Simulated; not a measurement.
# MgO (Fm-3m): Sn_Mg, q = +1, part 2 of 2

How does the lattice of MgO (Fm-3m) respond to Sn_Mg at charge +1, and which states lie at the filling edge? The model is a cell of 54 host atoms with 1 Mg taken out and 1 Sn put in.

Plane-wave PAW DFT, r2SCAN; relaxation and single points of a defect supercell at fixed charge in a uniform background.

So far: Starting point; Relaxation, r2SCAN.

**3. Single point**

Level of this step: plane-wave PAW DFT, r2SCAN; single point of a charged defect supercell on the structure relaxed with r2SCAN; PAW set soft_1.

The relaxed structure is kept and the sampling changed to a 2×2×2 shifted mesh. This run also reports how far each state near the gap is spread, and the spin density at the nuclei.

The sampling is now a 2×2×2 shifted mesh.

Input file qp1_M1.point/input.yaml:

```yaml
crystal:
  checkpoint: "../qp1_M1.relax.run"
  host: checkpoint
total_charge: 1
basis:
  ecutwfc: 500
  xc_grid: 2
hamiltonian:
  xc: r2scan
  pseudopotentials: { kind: paw, paw: { folder: soft_1 } }
kpoints:
  mp_grid: { grid: [2, 2, 2], shift: [0.5, 0.5, 0.5] }
magnetization:
  spin_polarized: true
  initial_magnetization: 1
  spin_locking: { lock_magnetization: hard }
scf:
  occupations: { method: fermi_dirac, width: 0.01 }
  max_iter: 100
output:
  forces: true
  eigenvalues: true
  charged_corrections:
    epsilon: 3.24
    static_epsilon: 10.37
    defect_position: [0.666667, 0.666667, 0.333333]
  eigenstates: { localisation: true }
  populations: true
  efg: {}
checkpoint:
  read: "../qp1_M1.relax.run"
  write: "../qp1_M1.point.run"
  compress: false
  write_wavefunctions: false
  write_every: 100000
```

Started as:

```sh
$ dft run input.yaml --threads 4 --pin off --max-ram 7536MiB --backend cpu --events-out ev --progress --plain --runs-dir out
```

Numbers of over 12 decimals in the logs are rounded to 6 here.

What it wrote:

```text
[...]
crystal.checkpoint: the structure is that of <dir>, a `relax` run, at its step 6: its result, under r2scan at a charge of 1 e; 54 atoms read, 0 with a starting moment; crystal.structure_sha256 for this input is
Sn: output.efg is read without spin–orbit coupling, which moves field gradients at and beside such atoms by some per cent and up to a factor of two; PAW files take it under magnetization.noncollinear and magnetization.spin_orbit
[...]
Crystal: 54 atoms, lattice volume = 502.776 Å³
Basis set: ecut = 500 eV, 12675 PW (Γ), exchange–correlation on 144×144×144 points (8 copies of the dense FFT grid, shifted against one another)
Bands: 272, of which v1, the nominal top of the filled ones, is band 218 counted from 1 (217 counted from 0)
Symmetry: 1 space group operations
[...]
k-points: 4 of 8 (time reversal used)
[...]
Stability of the state it starts from, as read at its close in the collinear treatment: not read, because the mixer in use, unlike msr1, does not test its closes by its own steps (another_mixer); its run was given moments
Starting moments: Σ|m| = 1 μB on 54 of 54 sites; this step starts from the density that it was given
[...]
SCF iter   9: F=-71571.627179 eV  HF=-71571.627179 eV  |F-HF|=5.24e-10  |Δ(HF+E_count)|=   6.87e-9  Δρ=1.56e-6 (↑1.56e-6 ↓1.45e-6)  dr2=2.81e-8  dr2_τ=5.16e-10  dr2_m=1.95e-10  M=1.000 μB ∫|m|=1.134 μB  ethr=1.95e-11  ⟨swp⟩=3.0  Hψ=4856  notcnv=0
SCF 1 converged in 9 iterations: F = -71571.627179 eV  dr2 = 2.81e-8
[...]
this state was not tested for a lower state beside it, because the mixer in use, unlike msr1, does not test its closes by its own steps (another_mixer; see scf.mixing.algorithm and scf.lower_state_search)
SCF converged after 9 iterations
Magnetization: 1.0000 μB (218.0000 up, 217.0000 down)
Absolute magnetization: 1.1157 μB (∫|ρ↑−ρ↓|, with the PAW one-centre terms)
[...]
Per-site moments (μB) at R_I (Å): [(0.00295158, 0.849783), (0.00294299, 0.853204), (3.859389607431054e-5, 0.867227), [... 51 left out ...]
Free energy (F): -71571.627179 eV
[...]
Internal energy: -71571.627179 eV  (E = F + TS)
E sigma→0 (E₀):  -71571.627179 eV
Fermi energy:    12.333978 (↑ 13.392864, ↓ 10.279533) eV
[...]
--- Forces (eV/Å), atoms counted from 1 ---
  atom   1  Mg     0.00886702     0.00537365    -0.02796393
  atom   2  O     -0.00505695    -0.00411582     0.00622126
  [... 18 atoms left out ...]
  atom  21  Mg    -0.03166378     0.03061764    -0.00141507
  [... 6 atoms left out ...]
  atom  28  O      0.01299532     0.01332914    -0.17611835
  [... 3 atoms left out ...]
  atom  32  O      0.01157841    -0.17800808     0.01261271
  atom  33  Mg    -0.00035999     0.02751131     0.02568154
  atom  34  O      0.17979708    -0.01313732    -0.01142309
  atom  35  Mg    -0.03310886    -0.00006845     0.02884144
  [... 8 atoms left out ...]
  atom  44  O     -0.17644608     0.01329147     0.01240392
  [... 1 atom left out ...]
  atom  46  O     -0.01327692     0.17689443    -0.01209983
  [... 3 atoms left out ...]
  atom  50  O     -0.01408380    -0.01258078     0.17790372
  atom  51  Sn    -0.00248809     0.00135065     0.00018729
  [... 3 atoms left out ...]
  max |Σ_I F_I| component: 1.41e-2 eV/Å
--- PAW observables at the nuclei: V_zz in 10²¹ V/m², potentials from the cell's mean, atoms counted from 1 ---
  [... 40 lines on atoms farther from the defect left out ...]
  atom  21  Mg V_zz =    +0.340519   η = 0.5107   by run symmetry: allowed
            electrostatic potential = -1106.121401 V   contact ρ = 7811.532552 e/Å³   contact ρ_s (e/Å³): all electrons +0.005107, valence +0.004687
  [... 12 lines on atoms farther from the defect left out ...]
  atom  28  O  V_zz =    +2.340381   η = 0.0033   by run symmetry: allowed
[...]
atom  32  O  V_zz =    +2.340194   η = 0.0035   by run symmetry: allowed
[...]
atom  33  Mg V_zz =    +0.330549   η = 0.4167   by run symmetry: allowed
[...]
atom  34  O  V_zz =    +2.341709   η = 0.0029   by run symmetry: allowed
[...]
atom  35  Mg V_zz =    +0.341430   η = 0.5158   by run symmetry: allowed
[...]
atom  44  O  V_zz =    +2.339896   η = 0.0038   by run symmetry: allowed
[...]
atom  46  O  V_zz =    +2.339935   η = 0.0023   by run symmetry: allowed
[...]
atom  50  O  V_zz =    +2.340553   η = 0.0023   by run symmetry: allowed
[...]
atom  51  Sn V_zz =    -0.023815   η = 0.2155   by run symmetry: allowed
[...]
--- Charged-cell corrections in eV (Makov–Payne, q = +1.000 e, ε = 3.240 of the electrons, 10.370 with the ions) ---
[...]
E_corr1          = +0.807157  (monopole, q²α_M/2εL)
  F Makov-Payne    = n/a  (the rows are of the electrons' constant alone; dft place-levels tells what screens the charge)
[...]
--- Band table (eV; the first three rows and the last of 8) ---
[...]
[... further k-points left out ...]
--- Löwdin populations: 54 sites ---
  site symbol       q [e]    m [muB]
     0     Mg      8.4305     0.0035
     1      O      7.4220     0.0031
  [... 18 atoms left out ...]
    20     Mg      8.4265     0.0027
  [... 6 atoms left out ...]
    27      O      7.2551     0.0794
  [... 3 atoms left out ...]
    31      O      7.2551     0.0794
    32     Mg      8.4264     0.0027
    33      O      7.2550     0.0794
    34     Mg      8.4265     0.0027
  [... 8 atoms left out ...]
    43      O      7.2551     0.0794
  [... 1 atom left out ...]
    45      O      7.2551     0.0794
  [... 3 atoms left out ...]
    49      O      7.2551     0.0793
    50     Sn     12.8868     0.4257
  [... 3 atoms left out ...]
  spilling = 0.008218 (of n_electrons = 435.000000)
```

The job ended after 2.7 min (4 threads of Arm Neoverse V1, shared host; peak memory 3.9 GiB; 11 min of CPU time).

Under r2SCAN at a 2×2×2 shifted mesh the largest force component on this structure is 0.18 eV/Å, so it isn't at rest in these settings.

States next to the filling edge at the first k-point, on the run's own zero (eigenstates.tsv). The participation number counts the atoms that a state is spread over, of 54; bands count from 0.

| spin | band | energy (eV) | occupation | participation | largest share on | share |
| --- | --- | --- | --- | --- | --- | --- |
| down | 211 | 7.553 | 1.00 | 21.2 | O12 | 0.06 |
| down | 212 | 7.604 | 1.00 | 27.8 | O42 | 0.05 |
| down | 213 | 7.722 | 1.00 | 26.1 | O2 | 0.06 |
| down | 214 | 7.722 | 1.00 | 26.0 | O12 | 0.06 |
| down | 215 | 8.001 | 1.00 | 27.9 | O26 | 0.05 |
| down | 216 | 8.001 | 1.00 | 27.9 | O26 | 0.05 |
| down | 217 | 12.551 | 0.00 | 8.3 | Sn51 | 0.28 |
| down | 218 | 14.778 | 0.00 | 45.6 | Sn51 | 0.07 |
| down | 219 | 15.817 | 0.00 | 24.4 | Sn51 | 0.14 |
| down | 220 | 15.994 | 0.00 | 15.8 | Sn51 | 0.18 |
| down | 221 | 15.995 | 0.00 | 15.8 | Sn51 | 0.18 |
| up | 212 | 7.589 | 1.00 | 26.6 | O42 | 0.05 |
| up | 213 | 7.704 | 1.00 | 24.7 | O2 | 0.07 |
| up | 214 | 7.704 | 1.00 | 24.7 | O12 | 0.07 |
| up | 215 | 7.982 | 1.00 | 26.9 | O26 | 0.05 |
| up | 216 | 7.982 | 1.00 | 26.9 | O26 | 0.05 |
| up | 217 | 11.902 | 1.00 | 7.3 | Sn51 | 0.30 |
| up | 218 | 14.668 | 0.00 | 48.3 | Sn51 | 0.06 |
| up | 219 | 15.550 | 0.00 | 18.8 | Sn51 | 0.17 |
| up | 220 | 15.646 | 0.00 | 12.5 | Sn51 | 0.22 |
| up | 221 | 15.647 | 0.00 | 12.5 | Sn51 | 0.22 |
| up | 222 | 16.495 | 0.00 | 49.6 | O26 | 0.03 |

Under r2SCAN at the first k-point of a 2×2×2 shifted mesh, the highest filled state is spin up, spread over 7 of 54 atoms, and the lowest empty one, 0.65 eV above it, is spin down, spread over 8 of 54 atoms.

Löwdin populations of the atoms near the centre, and their excess over far atoms of the same element, which can also hold differences between inequivalent host sites (the log counts sites from 0):

```
atom  distance from the centre (Å)  electrons  excess
Sn51                          0.01     12.887       -
 O34                          2.17      7.255  -0.167
 O28                          2.17      7.255  -0.167
 O32                          2.17      7.255  -0.167
 O46                          2.18      7.255  -0.167
 O50                          2.18      7.255  -0.167
 O44                          2.18      7.255  -0.167
Mg35                          3.02      8.426  -0.006
```

The largest moments in the atoms' spheres: Sn51 0.17, O28 0.09, O44 0.09, O32 0.09, O46 0.09, O34 0.09 μB.

Isotropic hyperfine couplings from the contact spin densities (Fermi contact term with core polarisation, no dipolar part), the largest:

```
atom  isotope  distance from the centre (Å)  contact spin density (e/Å³)   A (MHz)
Sn51    119Sn                          0.01                          103  -25545.6
 O28      17O                          2.17                         1.36    -122.3
 O32      17O                          2.17                         1.36    -122.3
 O44      17O                          2.18                         1.36    -122.3
 O34      17O                          2.17                         1.36    -122.2
 O46      17O                          2.18                         1.36    -122.2
 O50      17O                          2.18                         1.36    -122.2
 Mg7     25Mg                          4.24                        0.132      -5.3
 Mg1     25Mg                          4.24                        0.132      -5.3
Mg11     25Mg                          4.24                        0.132      -5.3
```

From the caveats of place-levels on the r2SCAN run of this state at a 2×2×2 shifted mesh, each cut to its opening words:

- charge +1 (1 μB): its alignment with the host at atomic sites is doubtful: the cell is too small to show whether the defect's potential has decayed: take a larger one
- charge +1 (1 μB): flagged: stability check not made

**4. Outcome**

| Item | Value |
| --- | --- |
| charge | +1 |
| total moment | 1.00 μB, locked in the input |
| energy gained in the first finished relaxation of this state as set up | 1.68 eV, from the randomly displaced start |
| largest displacement from the ideal sites | 0.07 Å |
| neighbours of Sn51 | O 2.17, O 2.18, O 2.18, O 2.18, O 2.18, O 2.18 Å |
| move of Sn51 off its site | 0.00 Å |
| highest filled state at the first k-point | spin up, spread over 7 of 54 atoms |
| lowest empty state at the first k-point | 0.65 eV above it, spin down, spread over 8 of 54 atoms |
| largest moment in an atom's sphere | 0.17 μB on Sn51 |

What this shows: At charge +1 the cell relaxes by 1.68 eV from its start (a figure that depends in part on that start) in its first finished relaxation; after the last one (r2SCAN) atoms stand up to 0.07 Å from the ideal sites; at the first k-point the highest filled state is spread over 7 of 54 atoms and the lowest empty one lies 0.65 eV above it. place-levels (r2SCAN) holds charge +1 at 1 μB, and puts (+2/+1) at 3.82 eV (no change of the lowest state) and (+1/0) at 3.72 eV (no change of the lowest state) above the valence top, with a gap of 5.68 eV. The energy fell by 1.680 eV from the randomly displaced start; against the sites as typed, O28 ends farthest off, by 0.07 Å, once the mean shift is taken out. Against a neutral run at the same places, place-levels reads the difference in charge as narrow (1.26 Å where it is widest against the cell, wide from 1.26 Å); the carrier so read can be that of either run. Keep in mind: the images are only 8.9 Å apart; r2SCAN makes the gap too small and tends to spread out bound carriers; spin–orbit coupling, which can matter with heavy atoms, is left out; force components of up to 0.18 eV/Å remain in a run at the final settings.

[Logs are printed without paths, hosts, clocks, repeated set-up lines and the standing remarks that a program may print on its own settings, such as how far it seeks lower states.]

[Hosts, paths, dates, database ids (printed as entryN), source tags and the programs' standing remarks are cut or masked in the printed files.]

[A defect's name tells the site on which it was built; relaxed atoms can leave that site.]

[For some hosts the program warned that the k-mesh of the response run may be too coarse for force constants and the static dielectric constant; such warnings are not shown here.]
